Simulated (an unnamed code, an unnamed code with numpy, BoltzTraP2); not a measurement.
# CdCl2: band edges, effective masses and transport, part 2 of 3

Wanted: the gap, valleys, effective masses and constant-relaxation-time transport of CdCl2.

unnamed code; DFT PBEsol, scalar-relativistic, plane waves, PAW.

So far, gap on the ground-state mesh (eV): step 2 (a first look on a coarse mesh) 2.91; step 3 (relaxing cell and atoms, k-mesh 6×6×4, smearing width 0.02 eV) 3.12. The relaxed cell has a = 3.986, c = 5.658 Å (conventional setting).

## Step 5: Band mesh and path

A mesh of 14×14×10 points at fixed density shows where the extrema lie and feeds the interpolation.

Contents of input.yaml:

```yaml
crystal:
  lattice:
    - [3.9862648113, 0.0, 0.0]
    - [0.0, 3.9862648113, 0.0]
    - [0.0, 0.0, 5.6575248077]
  atoms:
    - { symbol: Cd, position: [0.5, 0.5, 0.5] }
    - { symbol: Cl, position: [0.0, 0.5, 0.2423533279] }
    - { symbol: Cl, position: [0.5, 0.0, 0.7576466721] }
kpoints:
  mp_grid: { grid: [6, 6, 4] }
  band_path:
    path:
      - [[0.0, 0.0, 0.0], [0.0, 0.5, 0.0], [0.5, 0.5, 0.0], [0.0, 0.0, 0.0], [0.0, 0.0, 0.5], [0.0, 0.5, 0.5], [0.5, 0.5, 0.5], [0.0, 0.0, 0.5]]
      - [[0.0, 0.5, 0.0], [0.0, 0.5, 0.5]]
      - [[0.5, 0.5, 0.0], [0.5, 0.5, 0.5]]
    npoints: 8
hamiltonian:
  xc: pbesol
scf:
  occupations: { method: gaussian, width: 0.01 }
  n_extra_bands: 9
output:
  eigenvalues: true
  boltztrap: { nscf_kmesh: [14, 14, 10] }
checkpoint:
  read: start.run
  write: ck
  compress: false
  write_wavefunctions: false
  write_every: 100000
```

Launch:

```console
dft run input.yaml --threads 2 --pin off --max-ram 5120MiB --backend cpu --events-out ev --progress --plain --runs-dir out
```

Numbers of over 12 decimals in the logs are rounded to 6 here.

Output:

```text
Warning: checkpoint.read: basis.xc_grid differs: saved 2, current 1 (points along each axis for each point of the dense box; where the key is left out runs that use forces, runs that use the stress, dielectric runs by a finite field, finite-displacement phonons, runs of phonons.displacement_patterns under a GGA or a meta-GGA, phonons by method: dfpt, dielectric runs by the response, runs on support functions, runs on [...]
[...]
Crystal: 3 atoms, lattice volume = 89.900 Å³
Basis set: ecut = 420 eV, 1763 PW (Γ)
Bands: 26, of which v1, the nominal top of the filled ones, is band 17 counted from 1 (16 counted from 0)
Symmetry: 8 space group operations
[...]
k-points: 30 of 144 (time reversal used)
[...]
SCF iter   3: F=-10308.686918 eV  HF=-10308.686918 eV  |F-HF|=6.42e-10  |Δ(HF+E_count)|=  2.04e-10  Δρ=5.79e-7  dr2=2.45e-10  ethr=2.01e-12  ⟨swp⟩=1.0  Hψ=2045  notcnv=0
SCF 1 converged in 3 iterations: F = -10308.686918 eV  dr2 = 2.45e-10
[...]
NSCF: frozen V_eff on 75 k-points
[...]
SCF converged after 3 iterations
Free energy (F): -10308.686918 eV
[...]
Internal energy: -10308.686918 eV  (E = F + TS)
E sigma→0 (E₀):  -10308.686918 eV
Fermi energy:    3.456404 eV
[...]
--- Band table (eV; the first three rows and the last of 30) ---
  k-point 0: bands = [... 13 lower, 0.6827, 1.7909, 1.8950, 1.8950, 5.0178, 7.8684, 10.2531, 11.4923, ... 5 higher]
  k-point 1: bands = [... 13 lower, 0.7700, 1.4412, 1.7926, 1.7926, 5.5732, 7.8904, 10.4904, 11.6144, ... 5 higher]
  k-point 2: bands = [... 13 lower, 0.8785, 1.1017, 1.6692, 1.6692, 6.2140, 7.7666, 10.9974, 11.5659, ... 5 higher]
  k-point 29: bands = [... 13 lower, 0.5192, 0.5192, 0.8181, 1.0718, 8.1380, 9.2112, 9.2112, 11.8669, ... 5 higher]
```

The job ended after 21 s (2 threads of Arm Neoverse V2, shared host; peak memory 0.46 GiB; 42 s of CPU time).

Electronic bands along the path, in eV, zero at the Fermi level of the run; v1 is the highest filled band, c1 the lowest empty one:

| point | v4 | v3 | v2 | v1 | c1 | c2 | c3 |
| --- | --- | --- | --- | --- | --- | --- | --- |
| Γ | -2.77 | -1.67 | -1.56 | -1.56 | 1.56 | 4.41 | 6.80 |
| halfway | -2.58 | -2.24 | -1.97 | -1.63 | 2.58 | 5.40 | 6.39 |
| X | -2.59 | -2.55 | -2.33 | -1.75 | 3.50 | 5.85 | 6.55 |
| halfway | -3.03 | -2.62 | -2.58 | -2.05 | 3.98 | 5.29 | 5.68 |
| M | -2.80 | -2.80 | -2.78 | -2.19 | 4.14 | 4.70 | 4.70 |
| halfway | -3.08 | -2.35 | -2.22 | -1.96 | 3.34 | 5.89 | 5.91 |
| Γ | -2.77 | -1.67 | -1.56 | -1.56 | 1.56 | 4.41 | 6.80 |
| halfway | -2.69 | -2.02 | -1.66 | -1.66 | 2.12 | 4.43 | 7.03 |
| Z | -2.58 | -2.35 | -1.79 | -1.79 | 2.76 | 4.31 | 7.54 |
| halfway | -2.44 | -2.13 | -1.90 | -1.77 | 2.96 | 5.38 | 6.46 |
| R | -2.29 | -2.07 | -1.93 | -1.75 | 2.90 | 5.63 | 6.99 |
| halfway | -3.26 | -2.38 | -2.21 | -2.06 | 3.93 | 5.96 | 6.28 |
| A | -2.94 | -2.94 | -2.64 | -2.38 | 4.68 | 5.75 | 5.75 |
| halfway | -2.85 | -2.55 | -1.97 | -1.85 | 3.63 | 6.32 | 6.52 |
| Z | -2.58 | -2.35 | -1.79 | -1.79 | 2.76 | 4.31 | 7.54 |
| jump to X | -2.59 | -2.55 | -2.33 | -1.75 | 3.50 | 5.85 | 6.55 |
| halfway | -2.32 | -2.31 | -2.18 | -1.75 | 3.19 | 5.76 | 6.76 |
| R | -2.29 | -2.07 | -1.93 | -1.75 | 2.90 | 5.63 | 6.99 |
| jump to M | -2.80 | -2.80 | -2.78 | -2.19 | 4.14 | 4.70 | 4.70 |
| halfway | -2.87 | -2.87 | -2.73 | -2.27 | 4.40 | 5.15 | 5.15 |
| A | -2.94 | -2.94 | -2.64 | -2.38 | 4.68 | 5.75 | 5.75 |

The electronic bands as a text plot (rows in eV, shown from -5.2 to 4.7 only):

```
    4.5 |+           +       ++++++++        +++++     +      +++
    4.1 |         ++++++                    +     +          +
    3.7 |      +++      +                  +       +    +
    3.3 |    ++          ++               +         +    ++
    2.8 |                  +      ++++++++           +++   ++
    2.4 |   +                    +
    2.0 | ++                +   +
    1.6 |+                   +++
    1.2 |
    0.8 |
    0.4 |
    0.0 |
   -0.5 |
   -0.9 |
   -1.3 |
   -1.7 |********          ****************        **********
   -2.1 |  ***   ***********    ** ***********   *******  *****
   -2.5 |  *********   ****     *********** ****** ********    **
   -2.9 |**      ***************    *      * ***********     ****
   -3.3 |  ******  ********          **     **     **   **   **
   -3.7 |                        ***   ***** ******    *  ***  **
   -4.2 |****              ******   **              ***
   -4.6 |    *          ***           *           **
   -5.0 |     **********               ***********      *********
         Γ     X     M        Γ   Z      R     A       Z|X R|M  A
```

The path shows a direct gap of 3.12 eV (valence top at Γ, conduction bottom at Γ).

## Step 6: Effective masses

The curvature is taken from levels at small steps around each extremum, in 13 directions and at two step lengths.

input.yaml, the sections that differ from step 5:

```yaml
kpoints:
  mp_grid: { grid: [6, 6, 4] }
output:
  eigenvalues: true
  eigenstates:
    kpoints:
      - [0.0, 0.0, 0.0]
      - [0.00507547, 0.0, 0.0]
      - [0.0, 0.00507547, 0.0]
      - [0.0, 0.0, 0.007203384]
      - [0.003588899, 0.003588899, 0.0]
      - [0.003588899, -0.003588899, 0.0]
      - [0.003588899, 0.0, 0.005093562]
      - [0.003588899, 0.0, -0.005093562]
      [... 98 more points cut here ...]
# crystal, hamiltonian, scf, checkpoint: as in step 5
```

Output:

```text
[...]
Crystal: 3 atoms, lattice volume = 89.900 Å³
Basis set: ecut = 420 eV, 1763 PW (Γ)
Bands: 26, of which v1, the nominal top of the filled ones, is band 17 counted from 1 (16 counted from 0)
Symmetry: 8 space group operations
[...]
k-points: 30 of 144 (time reversal used)
[...]
SCF iter   3: F=-10308.686918 eV  HF=-10308.686918 eV  |F-HF|=6.42e-10  |Δ(HF+E_count)|=  2.04e-10  Δρ=5.79e-7  dr2=2.45e-10  ethr=2.01e-12  ⟨swp⟩=1.0  Hψ=2045  notcnv=0
SCF 1 converged in 3 iterations: F = -10308.686918 eV  dr2 = 2.45e-10
[...]
SCF converged after 3 iterations
Free energy (F): -10308.686918 eV
[...]
Internal energy: -10308.686918 eV  (E = F + TS)
E sigma→0 (E₀):  -10308.686918 eV
Fermi energy:    3.456404 eV
[...]
--- Band table (eV; the first three rows and the last of 30) ---
  k-point 0: bands = [... 13 lower, 0.6827, 1.7909, 1.8950, 1.8950, 5.0178, 7.8684, 10.2531, 11.4923, ... 5 higher]
  k-point 1: bands = [... 13 lower, 0.7700, 1.4412, 1.7926, 1.7926, 5.5732, 7.8904, 10.4904, 11.6144, ... 5 higher]
  k-point 2: bands = [... 13 lower, 0.8785, 1.1017, 1.6692, 1.6692, 6.2140, 7.7666, 10.9974, 11.5659, ... 5 higher]
  k-point 29: bands = [... 13 lower, 0.5192, 0.5192, 0.8181, 1.0718, 8.1380, 9.2112, 9.2112, 11.8669, ... 5 higher]
```

Elapsed: 10 s, on 2 threads; peak memory 0.37 GiB; 21 s of CPU time.

Numbers from this step:

- gap: 3.123 eV
- least direct gap at the extrema: 3.123 eV

Principal masses from central differences at 0.008 and 0.03 1/Å; none where several bands meet, where no mass tensor could be fitted or where the gap at the point is too small for a parabola. Band extrema:

| band | point | k1 | k2 | k3 | valleys in the zone | degeneracy | E - E_VBM (eV) | direct gap there (eV) | m1 (m_e) | m2 (m_e) | m3 (m_e) | DOS mass of one valley (m_e) | conductivity mass (m_e) | non-parabolicity (1/eV) |
| --- | --- | --- | --- | --- | --- | --- | --- | --- | --- | --- | --- | --- | --- | --- |
| conduction | Γ | 0 | 0 | 0 | 1 | 1 | 3.123 | 3.123 | 0.389 | 0.389 | 0.43 | 0.402 | 0.402 | - |
| valence | Γ | 0 | 0 | 0 | 1 | 2 | 0 | 3.123 | - | - | - | - | - | - |

Cartesian directions of the cell. Directional masses, by row:

| band | point | branch from the edge | offset from the edge (eV) | m along 100 (m_e) | m along 010 (m_e) | m along 001 (m_e) | m along 110 (m_e) | m along 101 (m_e) | m along 011 (m_e) | m along 111 (m_e) |
| --- | --- | --- | --- | --- | --- | --- | --- | --- | --- | --- |
| conduction | Γ | 1 | 0 | 0.389 | 0.389 | 0.43 | 0.389 | 0.409 | 0.409 | 0.402 |
| valence | Γ | 1 | 0 | 9.25 | 9.25 | 2.5 | 2.04 | 3.94 | 3.94 | 2.18 |
| valence | Γ | 2 | 0 | 0.54 | 0.54 | 2.5 | 0.682 | 0.912 | 0.912 | 0.919 |
| valence | Γ | 3 | 0.1041 | 1.63 | 1.63 | 0.644 | 1.64 | 0.904 | 0.904 | 1.06 |

Band alignment, in eV, zero at the valence-band maximum:

|  | energy (eV) |
| --- | --- |
| conduction Γ | 3.12 |
| valence Γ | 0.00 |
| valence Γ | 0.00 |
| valence Γ | -0.10 |

The refined gap is 3.123 eV, within a few meV of the value on the ground-state mesh.

## Step 7: Boltzmann transport at constant relaxation time

The bands are interpolated by star functions and summed on a fine mesh. With rigid bands and one relaxation time τ, the Seebeck coefficient is free of τ and the conductivities scale with it.

This step: DFT PBEsol, scalar-relativistic, plane waves, PAW (unnamed code with numpy post-processing).

Numbers from this step:

```yaml
hole_density_of_states_mass_at_300_k: 4.86 m_e, all valleys
electron_density_of_states_mass_at_300_k: 0.412 m_e, all valleys; rough where light
gap_used: 3.123 eV
```

Rigid bands, constant relaxation time; rows that the mesh does not resolve are left out; y agrees with x. Transport, by row, the first 40 of 48 rows:

| T (K) | doping (cm^-3, + holes) | mu - E_VBM (eV) | S x (uV/K) | S z (uV/K) | sigma/tau x (1/(Ω m s)) | sigma/tau z (1/(Ω m s)) | kappa_e/tau x (W/(m K s)) | kappa_e/tau z (W/(m K s)) | S² sigma/tau x (W/(m K² s)) | S² sigma/tau z (W/(m K² s)) | R_H, B along z (cm³/C) | Lorenz number (1e-8 V²/K²) | conductivity mass (m_e) | minority/majority carriers | mean S with tau ~ 1/DOS (uV/K) |
| --- | --- | --- | --- | --- | --- | --- | --- | --- | --- | --- | --- | --- | --- | --- | --- |
| 300 | -1.00e21 | 3.821 | -15.1 | -13.1 | 4.50e19 | 3.76e19 | 3.28e14 | 2.73e14 | 1.03e10 | 6.47e9 | -0.00611 | 2.43 | 0.663 | 1.80e-65 | -1.6 |
| 300 | -3.00e20 | 3.477 | -29.8 | -29 | 1.70e19 | 1.50e19 | 1.22e14 | 1.08e14 | 1.50e10 | 1.26e10 | -0.0207 | 2.4 | 0.519 | 3.40e-59 | -14.1 |
| 300 | -1.00e20 | 3.301 | -58.2 | -57.7 | 6.32e18 | 5.67e18 | 4.35e13 | 3.89e13 | 2.14e10 | 1.89e10 | -0.0624 | 2.29 | 0.462 | 9.30e-56 | -31.6 |
| 300 | -3.00e19 | 3.199 | -115.6 | -115.4 | 2.01e18 | 1.80e18 | 1.26e13 | 1.14e13 | 2.68e10 | 2.40e10 | -0.208 | 2.1 | 0.436 | 1.60e-53 | -79.4 |
| 300 | -1.00e19 | 3.147 | -190.7 | -190.5 | 6.83e17 | 6.15e17 | 4.01e12 | 3.60e12 | 2.48e10 | 2.23e10 | -0.625 | 1.95 | 0.427 | 3.70e-52 | -147 |
| 300 | -3.00e18 | 3.106 | -286.2 | -286.3 | 2.07e17 | 1.86e17 | 1.17e12 | 1.05e12 | 1.69e10 | 1.53e10 | -2.08 | 1.88 | 0.423 | 5.90e-51 | -238.9 |
| 300 | -1.00e18 | 3.075 | -378.3 | -378.5 | 6.92e16 | 6.22e16 | 3.87e11 | 3.46e11 | 9.91e9 | 8.92e9 | -6.24 | 1.86 | 0.421 | 5.80e-50 | -329.9 |
| 300 | -1.00e17 | 3.015 | -575.6 | -575.9 | 6.93e15 | 6.23e15 | 3.85e10 | 3.44e10 | 2.30e9 | 2.07e9 | -62.4 | 1.85 | 0.421 | 6.10e-48 | -526.6 |
| 300 | 1.00e17 | 0.2042 | 904 | 902.8 | 1.24e15 | 8.39e14 | 7.60e9 | 4.72e9 | 1.01e9 | 6.84e8 | 43.9 | 2 | 2.54 | 6.20e-48 | 826.9 |
| 300 | 1.00e18 | 0.1446 | 705.6 | 704.4 | 1.24e16 | 8.39e15 | 7.60e10 | 4.72e10 | 6.18e9 | 4.16e9 | 4.39 | 2 | 2.54 | 6.20e-50 | 628.5 |
| 300 | 3.00e18 | 0.1162 | 611 | 609.8 | 3.72e16 | 2.52e16 | 2.28e11 | 1.41e11 | 1.39e10 | 9.36e9 | 1.46 | 2 | 2.55 | 6.80e-51 | 534 |
| 300 | 1.00e19 | 0.0848 | 507.6 | 506.5 | 1.24e17 | 8.38e16 | 7.60e11 | 4.71e11 | 3.20e10 | 2.15e10 | 0.438 | 2 | 2.55 | 6.10e-52 | 430.6 |
| 300 | 3.00e19 | 0.0559 | 413.9 | 412.8 | 3.71e17 | 2.50e17 | 2.28e12 | 1.41e12 | 6.35e10 | 4.27e10 | 0.145 | 2 | 2.56 | 6.60e-53 | 337.1 |
| 300 | 1.00e20 | 0.0228 | 313.4 | 312.4 | 1.22e18 | 8.27e17 | 7.60e12 | 4.65e12 | 1.20e11 | 8.07e10 | 0.0427 | 2.02 | 2.58 | 5.50e-54 | 237.4 |
| 300 | 3.00e20 | -0.0109 | 227.7 | 225.9 | 3.57e18 | 2.42e18 | 2.27e13 | 1.36e13 | 1.85e11 | 1.24e11 | 0.0136 | 2.05 | 2.65 | 5.00e-55 | 153.4 |
| 300 | 1.00e21 | -0.0575 | 149 | 141.8 | 1.11e19 | 7.56e18 | 7.32e13 | 4.17e13 | 2.46e11 | 1.52e11 | 0.00364 | 2.11 | 2.85 | 2.50e-56 | 79.4 |
| 600 | -1.00e21 | 3.815 | -30.1 | -25.8 | 4.46e19 | 3.71e19 | 6.41e14 | 5.22e14 | 4.04e10 | 2.46e10 | -0.00612 | 2.38 | 0.669 | 9.20e-33 | -3.9 |
| 600 | -3.00e20 | 3.47 | -59.2 | -57.6 | 1.67e19 | 1.48e19 | 2.29e14 | 2.01e14 | 5.85e10 | 4.90e10 | -0.0208 | 2.28 | 0.526 | 2.40e-29 | -28.4 |
| 600 | -1.00e20 | 3.288 | -109 | -108 | 6.17e18 | 5.51e18 | 7.79e13 | 6.91e13 | 7.32e10 | 6.43e10 | -0.0625 | 2.1 | 0.474 | 2.40e-27 | -67.4 |
| 600 | -3.00e19 | 3.171 | -189.1 | -188.4 | 1.94e18 | 1.74e18 | 2.26e13 | 2.01e13 | 6.93e10 | 6.17e10 | -0.209 | 1.94 | 0.452 | 7.80e-26 | -141.1 |
| 600 | -1.00e19 | 3.097 | -275.6 | -275 | 6.56e17 | 5.89e17 | 7.38e12 | 6.57e12 | 4.98e10 | 4.45e10 | -0.626 | 1.87 | 0.445 | 9.80e-25 | -224.6 |
| 600 | -3.00e18 | 3.029 | -376.3 | -375.8 | 1.98e17 | 1.78e17 | 2.19e12 | 1.95e12 | 2.80e10 | 2.51e10 | -2.09 | 1.84 | 0.442 | 1.20e-23 | -324 |
| 600 | -1.00e18 | 2.97 | -470.1 | -469.5 | 6.61e16 | 5.93e16 | 7.29e11 | 6.49e11 | 1.46e10 | 1.31e10 | -6.26 | 1.83 | 0.442 | 1.10e-22 | -417.3 |
| 600 | -1.00e17 | 2.85 | -668.1 | -667.6 | 6.61e15 | 5.94e15 | 7.28e10 | 6.48e10 | 2.95e9 | 2.65e9 | -62.6 | 1.83 | 0.441 | 1.20e-20 | -615.2 |
| 600 | 1.00e17 | 0.4771 | 1019 | 997.6 | 1.01e15 | 6.22e14 | 1.04e10 | 5.20e9 | 1.05e9 | 6.19e8 | 34.6 | 1.64 | 3.2 | 1.20e-20 | 938.1 |
| 600 | 1.00e18 | 0.3581 | 820.3 | 799.2 | 1.01e16 | 6.22e15 | 1.04e11 | 5.20e10 | 6.78e9 | 3.98e9 | 3.45 | 1.64 | 3.2 | 1.20e-22 | 739.7 |
| 600 | 3.00e18 | 0.3012 | 725.7 | 704.5 | 3.02e16 | 1.87e16 | 3.12e11 | 1.56e11 | 1.59e10 | 9.27e9 | 1.15 | 1.64 | 3.2 | 1.30e-23 | 645 |
| 600 | 1.00e19 | 0.2389 | 622 | 600.8 | 1.01e17 | 6.22e16 | 1.04e12 | 5.19e11 | 3.90e10 | 2.25e10 | 0.345 | 1.64 | 3.21 | 1.20e-24 | 541.4 |
| 600 | 3.00e19 | 0.1818 | 527.6 | 506.3 | 3.02e17 | 1.86e17 | 3.12e12 | 1.56e12 | 8.40e10 | 4.78e10 | 0.115 | 1.64 | 3.21 | 1.30e-25 | 447.2 |
| 600 | 1.00e20 | 0.1187 | 424.8 | 403.2 | 1.00e18 | 6.17e17 | 1.03e13 | 5.16e12 | 1.81e11 | 1.00e11 | 0.0341 | 1.64 | 3.23 | 1.10e-26 | 344.8 |
| 600 | 3.00e20 | 0.0593 | 332.6 | 310.3 | 2.97e18 | 1.82e18 | 3.06e13 | 1.53e13 | 3.29e11 | 1.75e11 | 0.0111 | 1.64 | 3.27 | 1.20e-27 | 254.1 |
| 600 | 1.00e21 | -0.0115 | 236.4 | 211.8 | 9.56e18 | 5.71e18 | 9.79e13 | 4.92e13 | 5.35e11 | 2.56e11 | 0.0031 | 1.64 | 3.4 | 9.20e-29 | 163.2 |
| 900 | -1.00e21 | 3.805 | -45.3 | -37.6 | 4.40e19 | 3.63e19 | 9.29e14 | 7.19e14 | 9.03e10 | 5.12e10 | -0.00615 | 2.3 | 0.68 | 1.10e-21 | -6.8 |
| 900 | -3.00e20 | 3.456 | -86.7 | -84 | 1.64e19 | 1.44e19 | 3.20e14 | 2.74e14 | 1.23e11 | 1.01e11 | -0.0208 | 2.16 | 0.539 | 3.20e-19 | -44.3 |
| 900 | -1.00e20 | 3.264 | -149.6 | -147.9 | 5.97e18 | 5.31e18 | 1.07e14 | 9.36e13 | 1.34e11 | 1.16e11 | -0.0627 | 1.99 | 0.49 | 1.10e-17 | -99.7 |
| 900 | -3.00e19 | 3.127 | -238.7 | -237.3 | 1.86e18 | 1.66e18 | 3.16e13 | 2.77e13 | 1.06e11 | 9.36e10 | -0.209 | 1.88 | 0.471 | 2.30e-16 | -184.7 |
| 900 | -1.00e19 | 3.028 | -328.7 | -327.4 | 6.28e17 | 5.62e17 | 1.04e13 | 9.15e12 | 6.78e10 | 6.02e10 | -0.628 | 1.84 | 0.465 | 2.40e-15 | -273.1 |
| 900 | -3.00e18 | 2.93 | -430.7 | -429.4 | 1.89e17 | 1.69e17 | 3.12e12 | 2.74e12 | 3.51e10 | 3.12e10 | -2.09 | 1.82 | 0.463 | 2.90e-14 | -374.6 |
| 900 | -1.00e18 | 2.843 | -524.9 | -523.6 | 6.32e16 | 5.65e16 | 1.04e12 | 9.11e11 | 1.74e10 | 1.55e10 | -6.28 | 1.82 | 0.462 | 2.60e-13 | -468.5 |
| 900 | -1.00e17 | 2.664 | -723.1 | -721.8 | 6.32e15 | 5.65e15 | 1.04e11 | 9.11e10 | 3.30e9 | 2.95e9 | -62.8 | 1.81 | 0.462 | 2.60e-11 | -666.7 |

Mean of the diagonal. The Seebeck coefficient by p-type doping:

| p-type doping (cm^-3) | 300 K (μV/K) | 600 K (μV/K) | 900 K (μV/K) |
| --- | --- | --- | --- |
| 1.0e17 | 904 | 1012 | 1063 |
| 1.0e18 | 705 | 813 | 864 |
| 3.0e18 | 611 | 719 | 770 |
| 1.0e19 | 507 | 615 | 666 |
| 3.0e19 | 414 | 520 | 572 |
| 1.0e20 | 313 | 418 | 468 |
| 3.0e20 | 227 | 325 | 374 |
| 1.0e21 | 147 | 228 | 273 |

The density of states has structure finer than the step of the table below, so its rows give means over 0.2 eV, whole bins alone (the curve runs from -1.5 to 4.62 eV). Peaks (eV: height): -1.42: 4.92, -1.02: 7.03, -0.38: 6.97, -0.18: 9.17, 4.54: 1.76.

Table of density of states by energy, zero at the valence-band maximum; means over each step:

| energy (eV) | density of states (states/eV/cell) |
| --- | --- |
| -1.4 | 3.94 |
| -1.2 | 4.47 |
| -1.0 | 6.40 |
| -0.8 | 6.03 |
| -0.6 | 5.99 |
| -0.4 | 6.26 |
| -0.2 | 6.39 |
| 0.0 | 0.840 |
| 0.2 | 0 |
| 0.4 | 0 |
| 0.6 | 0 |
| 0.8 | 0 |
| 1.0 | 0 |
| 1.2 | 0 |
| 1.4 | 0 |
| 1.6 | 0 |
| 1.8 | 0 |
| 2.0 | 0 |
| 2.2 | 0 |
| 2.4 | 0 |
| 2.6 | 0 |
| 2.8 | 0 |
| 3.0 | 0 |
| 3.2 | 0.0432 |
| 3.4 | 0.105 |
| 3.6 | 0.166 |
| 3.8 | 0.238 |
| 4.0 | 0.335 |
| 4.2 | 0.495 |
| 4.4 | 0.870 |

Settings: bands on 14×14×10 points, 1379 star functions (5 a point), sums on 81×81×55; no shift of the gap.

The thermal density-of-states mass of electrons, 0.41 mₑ, agrees with 0.40 mₑ from the curvature and the valley count.

(Continued in part 3 of 3.)

[Launcher and loader lines and one remark on files are left out of these logs.]

[Logs are printed without paths, hosts, clocks, repeated set-up lines and the standing remarks that a program may print on its own settings, such as how far it seeks lower states.]

[Hosts, paths, dates, database ids (printed as entryN), source tags and the programs' standing remarks are cut or masked in the printed files.]
